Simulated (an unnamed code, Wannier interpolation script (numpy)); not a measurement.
# Strain and the Hall conductivities of MnRh, part 2 of 2

How sensitive is the Hall response of MnRh to the lattice?

unnamed code; PBE, plane waves, spinors with spin–orbit coupling; Wannier interpolation.

So far. Step 4 (Berry-phase sums): On the meshes from coarse to fine the spin Hall component z:xy at 300 K reads 297, 370 and 370 (hbar/e) S/cm. The last step changes it by under 1 %. Step 5 (Self-consistent run, the unnamed code): The run ends ferromagnetic, in the typed pattern.

## Step 7: Sums over the zone

Level of this step: Wannier interpolation of PBE plane-wave DFT on spinors with spin-orbit coupling, norm-conserving fully relativistic potentials; rigid bands, intrinsic parts; majority spin along the axis (Wannier interpolation script (numpy)).

The script again builds its own model from the overlaps and sums it.

File berry.in:

```
seed = w
model = projections
fermi_energy = 17.05317
temperature = 300
threads = 2
electrons = 16
moments = 0.000 0.000 3.400  -0.000 -0.000 0.408
meshes = 15 15 15  35 35 35  50 50 50
reduce_mesh = true
outer_window = 9.55 57.77
frozen_window = 9.55 20.05
subspace_iterations = 15
spread_steps = 150
start = atomic
broadening = 0.1
plane = -0.5 -0.5 -0.0  1 0 0  0 1 0
plane_points = 61
node_window = 0.2
node_mesh = 14
tight_binding_limit = true
bands_file = bands.tsv
path = 0 0 0  0 0.5 0  0.5 0.5 0  0 0 0  0.5 0.5 0.5  0 0.5 0
check_window = 1.5
```

Started as:

```console
$ python berry.py berry.in
```

Numbers of over 12 decimals in the logs are rounded to 6 here.

Output:

```text
Wannier interpolation of Berry-phase quantities

 bands 84, functions 36, k-points 125 (5 5 5), neighbours 6
 states in the outer window: 62 to 67; frozen: 20 to 23
 subspace: Omega_I = 25.9596 A^2 after 15 iterations; least singular value of the projections 6.31e-02; spread descent 48 steps; share on the trial orbitals 0.9896
 total spread 42.1756 A^2
   n      centre (A)                     spread (A^2)
   1    0.0000    0.0000    0.0000     1.4850
   2    0.0000    0.0000    0.0000     1.4739
   3    0.0000    0.0000    0.0000     1.7687
   4    0.0000    0.0000    0.0000     1.8731
   5    0.0000    0.0000    0.0000     1.7686
   6    0.0000    0.0000    0.0000     1.8731
[...]
sums are averaged over 16 operations of the point group (8 with time reversal)
 Fermi level of the model for 16 electrons at 300 K: 17.1102 eV (+57 meV from the typed one)

 bands on the path within 1.5 eV of the Fermi level: miss against the run's own, r.m.s. 16.2 meV, largest 80 meV (1224 levels)
 model ready after 15 s

 anomalous Hall conductivity at the Fermi level (S/cm)
   mesh            T = 0: yz          zx          xy    |  T: yz          zx          xy       seconds   points summed
   15   15   15          0.0         0.0      -437.6  |         0.0         0.0      -643.3       4.5      3375
   35   35   35          0.0         0.0      -503.8  |         0.0         0.0      -701.8       6.4      5000
   50   50   50          0.0         0.0      -767.4  |         0.0         0.0      -668.5      19.6     15750
 mesh 15 15 15: spin Hall z:xy x:yz y:zx     377.2     512.0     574.7; orbital    1909.3    1767.8    1613.4; Nernst   0.000   0.000  -2.356
 mesh 35 35 35: spin Hall z:xy x:yz y:zx     408.8     762.4     715.3; orbital    1714.6    1575.5    1531.0; Nernst   0.000   0.000   1.771
 mesh 50 50 50: spin Hall z:xy x:yz y:zx     406.5     697.8     635.9; orbital    1832.3    1776.7    1690.7; Nernst   0.000   0.000  -0.814
 without the off-diagonal position elements, mesh 35 35 35, at T:         0.0         0.0      -693.5
 largest part removed by the averaging on the shifted mesh 15 15 15 (noise of model and mesh): ahc 42, shc 105, ohc 226

 at the Fermi level, T = 300 K: states below 16.002, density of states 1.816 /eV a cell
 anomalous Nernst conductivity yz zx xy (A/(m K)):     0.000     0.000    -0.814
 plasma energies xx yy zz (eV):    5.527    5.527    5.485
 spin moment of the model (muB):    0.000    0.000    4.162
 orbital moment about the atoms (muB):   0.0000   0.0000   0.0235
 spin Hall conductivity ((hbar/e) S/cm); rows current, columns field
   x         0.0        0.0        0.0
             0.0        0.0      697.8
             0.0     -635.9        0.0
   y         0.0        0.0     -697.8
             0.0        0.0        0.0
           635.9        0.0        0.0
   z         0.0      406.5        0.0
          -406.5        0.0        0.0
             0.0        0.0        0.0
 orbital (atom-centred) Hall conductivity ((hbar/e) S/cm); rows current, columns field
   x         0.0        0.0        0.0
             0.0        0.0     1776.7
             0.0    -1690.7        0.0
   y         0.0        0.0    -1776.7
             0.0        0.0        0.0
          1690.7        0.0        0.0
   z         0.0     1832.3        0.0
         -1832.3        0.0        0.0
             0.0        0.0        0.0
[...]
curvature map on 61 x 61 points: largest |Omega| x y z (A^2)        0.0        0.0       32.0

 touching points of neighbouring bands within 0.2 eV: 32 found (23 s; the search isn't exhaustive)
    k (fractional)              lower band  E-EF (eV)  Chern number
  -0.4950  -0.4950  -0.5000       15      -0.161 line or unresolved
  -0.5000  -0.5000   0.2972       14      -0.179 line or unresolved
   0.4997   0.3086  -0.5000       15      -0.162 line or unresolved
   0.3086   0.4997  -0.5000       15      -0.162 line or unresolved
  -0.2605  -0.4981   0.5000       15      -0.015 line or unresolved
  -0.4981  -0.2605   0.5000       15      -0.015 line or unresolved
   0.1680   0.4387  -0.5000       14      -0.189 line or unresolved
   0.4387   0.1680   0.5000       14      -0.189 line or unresolved
   0.4365  -0.1064  -0.5000       14      -0.110 line or unresolved
  -0.1064   0.4365  -0.5000       14      -0.110 line or unresolved
   0.0115  -0.3411   0.5000       14       0.118 line or unresolved
  -0.3411   0.0115   0.5000       14       0.118 line or unresolved
  -0.1635   0.1635   0.3734       16      -0.166 line or unresolved
   0.1635  -0.1635   0.3734       16      -0.166 line or unresolved
  -0.4999  -0.4999  -0.2972       14      -0.179 line or unresolved
  -0.1635  -0.1635  -0.3734       16      -0.166 line or unresolved
  -0.4994  -0.3084  -0.5000       15      -0.161 line or unresolved
  -0.3084  -0.4994  -0.5000       15      -0.161 line or unresolved
   0.4769   0.2948  -0.5000       14      -0.186 line or unresolved
   0.2948   0.4769   0.5000       14      -0.186 line or unresolved
  -0.1635  -0.1635   0.3734       16      -0.166 line or unresolved
   0.1635  -0.1635  -0.3734       16      -0.166 line or unresolved
  -0.1635   0.1635  -0.3734       16      -0.166 line or unresolved
  -0.3211   0.4951   0.5000       14      -0.196 line or unresolved
   0.4951  -0.3211   0.5000       14      -0.196 line or unresolved
   0.1635   0.1635  -0.3734       16      -0.166 line or unresolved
  -0.5000  -0.0321  -0.4693       13       0.161       -1
  -0.0321  -0.5000  -0.4693       13       0.161       -1
   0.4587  -0.2319   0.0000       16       0.007 line or unresolved
  -0.2319   0.4587   0.0000       16       0.007 line or unresolved
   0.3036   0.4386   0.0000       15      -0.118 line or unresolved
   0.4386   0.3036   0.0000       15      -0.118 line or unresolved

 done after 80 s
```

The job ended after 80 s (2 threads of Arm Neoverse V2, shared host; peak memory 0.57 GiB; 2 min of CPU time).

Counting electrons on the dense mesh moves the Fermi energy by +57 meV from the typed one; the mesh and smearing of the self-consistent run and the miss of the model all enter. All sums of the script use the moved value.

The model follows the run's bands within 1.5 eV of the Fermi energy to 16 meV r.m.s. and 80 meV at worst, inside the 50 and 400 meV that were set as limits.

On the meshes from coarse to fine the Hall conductivity along the spin axis at 300 K reads -643, -702 and -668 S/cm. The last step changes it by about 5 %.

On the meshes from coarse to fine the spin Hall component z:xy at 300 K reads 377, 409 and 406 (hbar/e) S/cm. The last step changes it by under 1 %, so at the Fermi energy the sum has settled for this model.

## Step 8: The other members

The remaining members follow the same steps, on meshes that follow the cell. Their meshes and the values on the three meshes of the zone sum are listed; a run whose values don't stand shows the reason.

```
                 run  SCF mesh  Wannier mesh  finest sum  net moment (μB)  Hall value where the run is magnetic, else spin Hall, on the three meshes
 axial strain +0.080     7×7×6         5×5×4    55×55×44             3.91                                                         -977, -1124, -1578
volume strain -0.030     7×7×7         5×5×5    50×50×50             4.07                                                           -709, -593, -562
 axial strain +0.040     7×7×7         5×5×4    55×55×44             4.08                                                          -1172, -594, -806
```

## Step 9: Side by side

| run | Hall conductivity along the spin axis (S/cm) | spin Hall conductivity ((hbar/e) S/cm) | miss along the path near the Fermi energy, r.m.s. (eV) | core-minutes |
| --- | --- | --- | --- | --- |
| unstrained | -631 | 370 | 0.0178 | 6.3 |
| volume strain +0.060 | -668 | 406 | 0.0162 | 14 |
| axial strain +0.080 | -1578 | 576 | 0.0181 | 6.7 |
| volume strain -0.030 | -562 | 336 | 0.0190 | 5.7 |
| axial strain +0.040 | -806 | 517 | 0.0136 | 8.6 |

The runs together. Anomalous Hall conductivity against shift of the Fermi energy, zero at the neutral filling:

```
shift of the Fermi energy (eV)  unstrained (S/cm)  volume strain +0.060 (S/cm)  axial strain +0.080 (S/cm)  volume strain -0.030 (S/cm)  axial strain +0.040 (S/cm)
                          -1.4               1413                         1337                        1212                         1320                        1029
                          -1.2               -300                          888                        -152                         -564                         395
                          -1.0              -1048                         -844                         291                        -1481                        62.3
                          -0.8               -855                        -1046                       -1618                         -898                       -1418
                          -0.6                296                          154                       -1272                         16.2                        -253
                          -0.4               -343                         -373                        -857                         -513                        -410
                          -0.2               -412                         -142                        -766                         -421                        -548
                           0.0               -631                         -668                       -1578                         -562                        -806
                           0.2               -655                         -745                        -757                         -693                        -624
                           0.4               -403                         -387                        -356                         -430                        -570
                           0.6               -508                         -482                        -472                         -734                        -456
                           0.8               -859                         -581                        -436                         -675                        -477
                           1.0               -463                         -306                        -358                         -742                        -538
                           1.2               1695                          216                        -429                         -571                         123
                           1.4               -650                         -954                        51.2                         -409                        -363
```

## Step 10: Summary of results

```
Hall conductivity along the spin axis, unstrained           : -631 S/cm, in doubt
Hall conductivity along the spin axis, volume strain +0.060 : -668 S/cm
Hall conductivity along the spin axis, axial strain +0.080  : -1578 S/cm, in doubt
Hall conductivity along the spin axis, volume strain -0.030 : -562 S/cm
Hall conductivity along the spin axis, axial strain +0.040  : -806 S/cm, in doubt
```

What this shows: The Hall conductivity along the spin axis spans -1578 to -562, but some of these values are in doubt, so no trend is shown. Atoms moved with the cell and were not relaxed. In doubt for unstrained: the Hall value (not converged in the mesh) and the spin Hall value (on the coarsest mesh the averaging over the point group removed a part that isn't small against it). In doubt for axial strain +0.080: the Hall value (not converged in the mesh). In doubt for volume strain -0.030: the spin Hall value (on the coarsest mesh the averaging over the point group removed a part that isn't small against it). In doubt for axial strain +0.040: the Hall value (not converged in the mesh) and the spin Hall value (not converged in the mesh; on the coarsest mesh the averaging over the point group removed a part that isn't small against it). The net moments of the self-consistent runs, an atom, are 2.04 μB (unstrained), 2.06 μB (volume strain +0.060), 1.96 μB (axial strain +0.080), 2.03 μB (volume strain -0.030) and 2.04 μB (axial strain +0.040). The last mesh step of the sums reaches 454 S/cm, and differences under that aren't resolved. The key l_leaves_out is set in some of the runs alone, so the orbital Hall values in their logs rest on different operators. Some of the Wannier steps also ran the program's own minimisation, which adds to their cost and isn't used in the sums. Axial strain changes the main axis by the stated share at fixed volume. Only the intrinsic part is computed; wherever there are carriers, scattering adds side-jump and skew parts of either sign. The typed magnetic state was kept; it was not shown to be the lowest, and a real sample may order otherwise.

[Logs and program files are shortened in this print: banners, set-up blocks, solver, clock and traceback lines can be left out without a mark of their own.]

[Logs are printed without paths, hosts, clocks, repeated set-up lines and the standing remarks that a program may print on its own settings, such as how far it seeks lower states.]

[Hosts, paths, dates, database ids (printed as entryN), source tags and the programs' standing remarks are cut or masked in the printed files.]

[Where a cell is said to come from a database of computed structures, the database is the Materials Project.]

[Lattice constants of own cells that a recipe calls measured were typed without a cited source.]
